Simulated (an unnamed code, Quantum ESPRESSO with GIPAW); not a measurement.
# Solid-state NMR of KHF2 by GIPAW, part 2 of 2

Aim: the magnetic shielding tensor of every site in KHF2 and the field gradients at its nuclei.

Quantum ESPRESSO with GIPAW; PBEsol.

So far. Step 3 (Shieldings): An axis of order three or more runs through K, so two principal values coincide and the skew is ±1. In this run the largest span is that of F (site symmetry m2m), with principal values 269.9, 282.8 and 357.0 ppm. On F the most shielded direction lies along its short bond to H: a field along the bond can't mix the bonding orbital with those across it, so the paramagnetic term is smallest there.

## Step 4: Electric field gradients

Level of this step: DFT, PBEsol, plane-wave PAW, default files, scalar-relativistic, field gradients (unnamed code).

2H and 39K have a quadrupole moment, which couples to the field gradient and broadens the lines. The gradient is a property of the ground-state density and needs no response; it is taken from a second code that counts the whole PAW charge. C_Q = eQV_zz/h, with Q = 0.00285783 barn for 2H, 0.0603 barn for 39K.

This step: DFT, PBEsol, plane-wave PAW, default files (PAW set soft_2), scalar-relativistic, field gradients (unnamed code), on the same atoms.

The input, input.yaml:

```yaml
crystal:
  lattice:
    - [-2.835, 2.835, 3.405]
    - [2.835, -2.835, 3.405]
    - [2.835, 2.835, -3.405]
  atoms:
    - { symbol: K, position: [0.75, 0.75, 0.0] }
    - { symbol: K, position: [0.25, 0.25, 0.0] }
    - { symbol: F, position: [0.8568377981, 0.6431622019, 0.5] }
    - { symbol: F, position: [0.3568377981, 0.8568377981, 0.2136755961] }
    - { symbol: F, position: [0.1431622019, 0.3568377981, 0.5] }
    - { symbol: F, position: [0.6431622019, 0.1431622019, 0.7863244039] }
    - { symbol: H, position: [0.0, 0.5, 0.5] }
    - { symbol: H, position: [0.5, 0.0, 0.5] }
kpoints:
  mp_grid: { grid: [4, 4, 4] }
scf:
  occupations: { method: fixed }
hamiltonian:
  xc: pbesol
  pseudopotentials: { kind: paw, frozen_core: stored }
output:
  forces: false
  stress: false
  efg: { quadrupole_moments_barn: { K: 0.0603, H: 0.00285783 } }
  write_density: true
  write_potential: true
  elf: true
  volumetric_format: npy
```

On the command line:

```console
$ dft run input.yaml --threads 4 --pin off --max-ram 8192MiB --backend cpu --events-out ev --progress --plain --runs-dir out
```

Output:

```text
[... set-up, SCF cycles and energies left out ...]
--- PAW observables at the nuclei: V_zz in 10²¹ V/m², potentials from the cell's mean, atoms counted from 1 ---
  atom   1  K  V_zz =    +0.080890   η = 0.0000   by run symmetry: allowed   C_q = +0.1179 MHz
  atom   2  K  V_zz =    +0.080890   η = 0.0000   by run symmetry: allowed   C_q = +0.1179 MHz
  atom   3  F  V_zz =    +9.824111   η = 0.0359   by run symmetry: allowed
  atom   4  F  V_zz =    +9.824111   η = 0.0359   by run symmetry: allowed
  atom   5  F  V_zz =    +9.824111   η = 0.0359   by run symmetry: allowed
  atom   6  F  V_zz =    +9.824111   η = 0.0359   by run symmetry: allowed
  atom   7  H  V_zz =    +0.886610   η = 0.0231   by run symmetry: allowed   C_q = +0.0613 MHz
  atom   8  H  V_zz =    +0.886610   η = 0.0231   by run symmetry: allowed   C_q = +0.0613 MHz
--- Band table (eV; the first three rows and the last of 13) ---
  k-point 0: bands = ["-25.5768", "-25.4631", "-20.4196", "-20.2525", "-19.2070", "-19.2070", "-9.4914", "-9.1512", "-9.1512", "-9.0711", "-9.0711", "-8.8478", "-4.8182", "-4.3590", "-1.2975", "-1.2975", "-1.1771", "-0.8189", "-0.5642", "-0.4221", "-0.4221", "-0.2937", "-0.2937", "-0.2023", "6.8305", "9.6749", "10.5824", "10.6070", "11.4350", "11.4350", "13.3724", "13.3724"]
  k-point 1: bands = ["-25.5648", "-25.4687", "-20.4017", "-20.2974", "-19.2121", "-19.1995", "-9.4611", "-9.1709", "-9.1168", "-9.0703", "-9.0542", "-8.8330", "-4.6796", "-4.4786", "-1.2325", "-1.1592", "-1.0650", "-0.8508", "-0.6409", "-0.5948", "-0.5373", "-0.4006", "-0.3031", "-0.2789", "7.7518", "9.8560", "10.6557", "10.8881", "11.0066", "11.6599", "11.9083", "12.5256"]
  k-point 2: bands = ["-25.5527", "-25.4743", "-20.3845", "-20.3388", "-19.2172", "-19.1953", "-9.4265", "-9.1903", "-9.1610", "-9.0741", "-8.9539", "-8.8181", "-4.5779", "-4.4939", "-1.4462", "-1.1648", "-1.1424", "-0.8818", "-0.6585", "-0.5979", "-0.3870", "-0.3799", "-0.3566", "-0.3387", "9.5220", "9.7401", "10.0590", "10.3402", "10.7948", "11.9136", "11.9756", "12.3479"]
  k-point 12: bands = ["-25.5331", "-25.4858", "-20.4416", "-20.2751", "-19.2315", "-19.2315", "-9.3904", "-9.1441", "-9.1441", "-8.9757", "-8.9757", "-8.7920", "-4.8005", "-4.2091", "-1.6515", "-1.3060", "-1.3060", "-1.0199", "-0.8535", "-0.4161", "-0.4161", "-0.3537", "-0.3537", "-0.1490", "9.3888", "9.9830", "10.4824", "10.8761", "10.9294", "12.1024", "12.1024", "12.4599"]

[the lines on potentials at the nuclei are left out]
```

Run time: 2.1 s. Hardware: 4 threads of Arm Neoverse N1, shared host; peak memory 0.39 GiB.

Among nuclei of half-integer spin the second-order effect is largest for 39K on K (spin 3/2, C_Q 0.12 MHz): at 9.4 T it moves the centre of gravity of the MAS line by -0.99 ppm from δ_iso, and by a quarter of that at twice the field, by δ_Q = −(3/40)(C_Q/ν0)²(1 + η²/3)[I(I+1) − 3/4]/[I²(2I−1)²] × 10⁶ ppm with ν0 = 18.7 MHz.

## Step 5: NMR parameters by site

Spectra are read against a reference compound, and shifts rise as shieldings fall. A slope other than one corrects for the functional's tendency to overstate or understate differences of shielding. For ¹H and ⁷Li, with little paramagnetic shielding, slope and scatter come mostly from geometry, vibration and the shape term.

Reference lines, from the same functional and files: 1H: δ = (29.71 − σ) / 1.204, zero at TMS, fitted to 11 measured values, from Ca(BH4)2, Ca(OH)2, CsH2PO4, LiBH4, LiH, MgH2, NaH, NaOH and NH4H2PO4, with a scatter of 0.61 ppm r.m.s., with σ taken with the shape term of a sphere (7.9 ppm here). Kinds of site that fitted badly were split off after the misses were seen, so the scatter is that of the points kept.

Covalently bonded atoms count as neighbours within 1.18 times the sum of their radii. Otherwise a cation's neighbours lie within 1.2 times its shortest bond (1.3 for large cations, each anion's radius taken off where they differ), and an anion's are the cations that count it.

| site | atom no. | atoms in cell | surroundings | bonds (Å) | δ_iso (ppm) | C_Q (MHz) | η_Q |
| --- | --- | --- | --- | --- | --- | --- | --- |
| K | 1 | 2 | KF8 | 2.766 | - | 0.12 | 0.00 |
| F | 3 | 4 | bound to H and 4 K | 1.15 to 2.77 | - | - | - |
| H | 7 | 2 | centred between two F | 1.148 | 13.12 | 0.061 | 0.02 |

Simulated spectrum, 1H MAS at 30 kHz, 9.4 T (400.2 MHz), lines broadened by 0.5 ppm; rigid lattice, with dipolar and J couplings left out: a single narrow line at 13.12 ppm.

## Step 6: What the settings change

Each row names what was changed: the structure as given shows what the relaxation did; another mesh tests the sampling of the zone; another functional shows how far the paramagnetic term hangs on the exchange-correlation form; GIPAW's default projectors test the reconstruction.

Changes of σ_iso (ppm) against the run above (PBEsol, cutoffs 55 and 330 Ry, mesh 4×4×4).

| run | f-sum miss | K | F | H |
| --- | --- | --- | --- | --- |
| structure as given | 0.012 | +1.4 | +2.7 | +0.00 |
| mesh 5×5×5 | 0.012 | +0.0 | +0.0 | -0.00 |
| Wu-Cohen | 0.012 | +3.8 | +2.6 | +0.06 |
| GIPAW's own projectors | 0.012 | +0.4 | -0.5 | -0.00 |

The largest move is +3.8 ppm, on K, from Wu-Cohen.

## Step 7: What goes wrong with a poor setting

One more run, with a slip of the kind that is easily made.

The input, scf.in:

```
&control
  calculation = 'scf'
  prefix = 'x'
  outdir = './tmp/'
  pseudo_dir = './'
/
&system
  ibrav = 0
  nat = 8
  ntyp = 3
  ecutwfc = 55
  ecutrho = 330
  nbnd = 24
/
&electrons
  conv_thr = 1.0d-10
  mixing_beta = 0.7
  electron_maxstep = 100
/
ATOMIC_SPECIES
  K 39.098 K.pbesol-spn-kjpaw_psl.1.0.0-gipaw.UPF
  F 18.998 F.pbesol-n-kjpaw_psl.1.0.0-gipaw.UPF
  H 1.008 H.pbesol-kjpaw_psl.1.0.0-gipaw.UPF
CELL_PARAMETERS angstrom
  -2.83500000 2.83500000 3.40500000
  2.83500000 -2.83500000 3.40500000
  2.83500000 2.83500000 -3.40500000
ATOMIC_POSITIONS crystal
  K 0.75000000 0.75000000 0.00000000
  K 0.25000000 0.25000000 -0.00000000
  F 0.85683780 0.64316220 0.50000000
  F 0.35683780 0.85683780 0.21367560
  F 0.14316220 0.35683780 0.50000000
  F 0.64316220 0.14316220 0.78632440
  H -0.00000000 0.50000000 0.50000000
  H 0.50000000 -0.00000000 0.50000000
K_POINTS automatic
  4 4 4 0 0 0
```

On the command line:

```console
$ mpirun -np 4 pw.x -nk 4 -in scf.in > scf.out
```

This SCF reached its threshold; then the response:

The input, nmr.in:

```
&inputgipaw
  job = 'nmr'
  prefix = 'x'
  tmp_dir = './tmp/'
  restart_mode = 'from_scratch'
  verbosity = 'low'
  q_gipaw = 0.01
  spline_ps = .true.
  conv_threshold = 1.0d-04
  use_nmr_macroscopic_shape = .false.
  pawproj(1) = .true.
  pawproj(2) = .true.
  pawproj(3) = .true.
/
```

On the command line:

```console
$ mpirun -np 4 gipaw.x -in nmr.in > nmr.out
```

Output:

```text
[banner, memory and clock lines left out]
[a note of our patched build left out]

     Parallelizing q-star over 1 images

     IMPORTANT: XC functional enforced from input :
     Exchange-correlation= PBESOL
                           (   1   4  10   8   0   0   0)
     Any further DFT definition will be discarded
     Please, verify this is what you really want

     Check: negative core charge=   -0.000003
[...]
projs nearly linearly dependent: l=0  n1,n2= 1, 2  s=  0.99583929
[...]
projs nearly linearly dependent: l=0  n1,n2= 1, 2  s=  0.99970544
[...]
alpha_pv=     50.8535 eV

     spline_ps is .false., expect some extrapolation errors

     q-space interpolation up to    66.00 Rydberg

     GIPAW job: nmr
     NMR macroscopic correction: no
[...]
Computing the magnetic susceptibility     isolve=0    ethr=  0.1000E-03
     Starting from scratch
     k-point #    1 of    13      pool #  1
[...]
End of magnetic susceptibility calculation

[...]
Total NMR chemical shifts in ppm: ---------------------------------------
     (adopting the Simpson convention for anisotropy and asymmetry)-----------

     Atom  1  K   pos: (  0.000000  0.000000  0.970992)  Total sigma:         881.17
[...]
K       1    anisotropy:     65.54    eta:    0.0000
[...]
Atom  2  K   pos: (  0.000000  0.000000  0.323664)  Total sigma:         881.17
[...]
Atom  3  F   pos: (  0.154319  0.384646  0.647328)  Total sigma:         332.39
[...]
F       3    anisotropy:     82.75    eta:    0.1018
[...]
Atom  4  F   pos: (  0.384646 -0.154319  0.647328)  Total sigma:         332.39
[...]
Atom  5  F   pos: (  0.384646  0.154319  0.000000)  Total sigma:         332.39
[...]
Atom  6  F   pos: (  0.154319  0.693284 -0.000000)  Total sigma:         332.39
[...]
Atom  7  H   pos: (  0.538965  0.000000  0.000000)  Total sigma:           6.22
[...]
H       7    anisotropy:     47.08    eta:    0.0547
[...]
Atom  8  H   pos: (  0.000000  0.538965  0.000000)  Total sigma:           6.22
[...]
```

The run ends without an error, but the fault (a loose response threshold) moves σ_iso of K by -316.1 ppm (both without the shape term); the f-sum rule is missed by 0.0039 electrons. Its numbers are not to be used. The first-order states are not solved.

## Step 8: What came out

| Item | Value |
| --- | --- |
| 1H shift | 13.12 ppm |
| 2H size of C_Q | 0.061 MHz |
| 19F shielding without shape term | 303.3 ppm |
| 39K shielding without shape term | 1197.3 ppm |
| 39K size of C_Q | 0.12 MHz |

1H has one site (centred between two F), with isotropic shift 13.12 ppm. Going to mesh 5×5×5 changes no isotropic shielding by more than 0.027 ppm, so the main run is converged in that respect. A higher cutoff was not carried through on these files. The largest change with the functional is 3.8 ppm in absolute shielding; part of that drops out once each functional has its own reference line. Hydrogen's values are less sure: spans of ¹H carry errors of some ppm on PAW files, the bulk susceptibility matters on its narrow scale, and it is treated as a fixed classical nucleus at 0 K. This build of gipaw.x prints that it is not audited and that its numbers are no references by themselves. It also reports spline_ps as false although the input sets it; why was not traced. The field gradients use PAW files made for PBE.

[Banner, clock, file and message-heading lines were taken out of the pw.x and gipaw.x logs.]

[Logs are printed without paths, hosts, clocks, repeated set-up lines and the standing remarks that a program may print on its own settings, such as how far it seeks lower states.]

[Hosts, paths, dates, database ids (printed as entryN), source tags and the programs' standing remarks are cut or masked in the printed files.]

[Where no reference line passes its bar on scatter, no shift is given, so a measured shift of this compound may stand uncompared.]

[This study's Quantum ESPRESSO runs used a patched development version (8.0dev).]
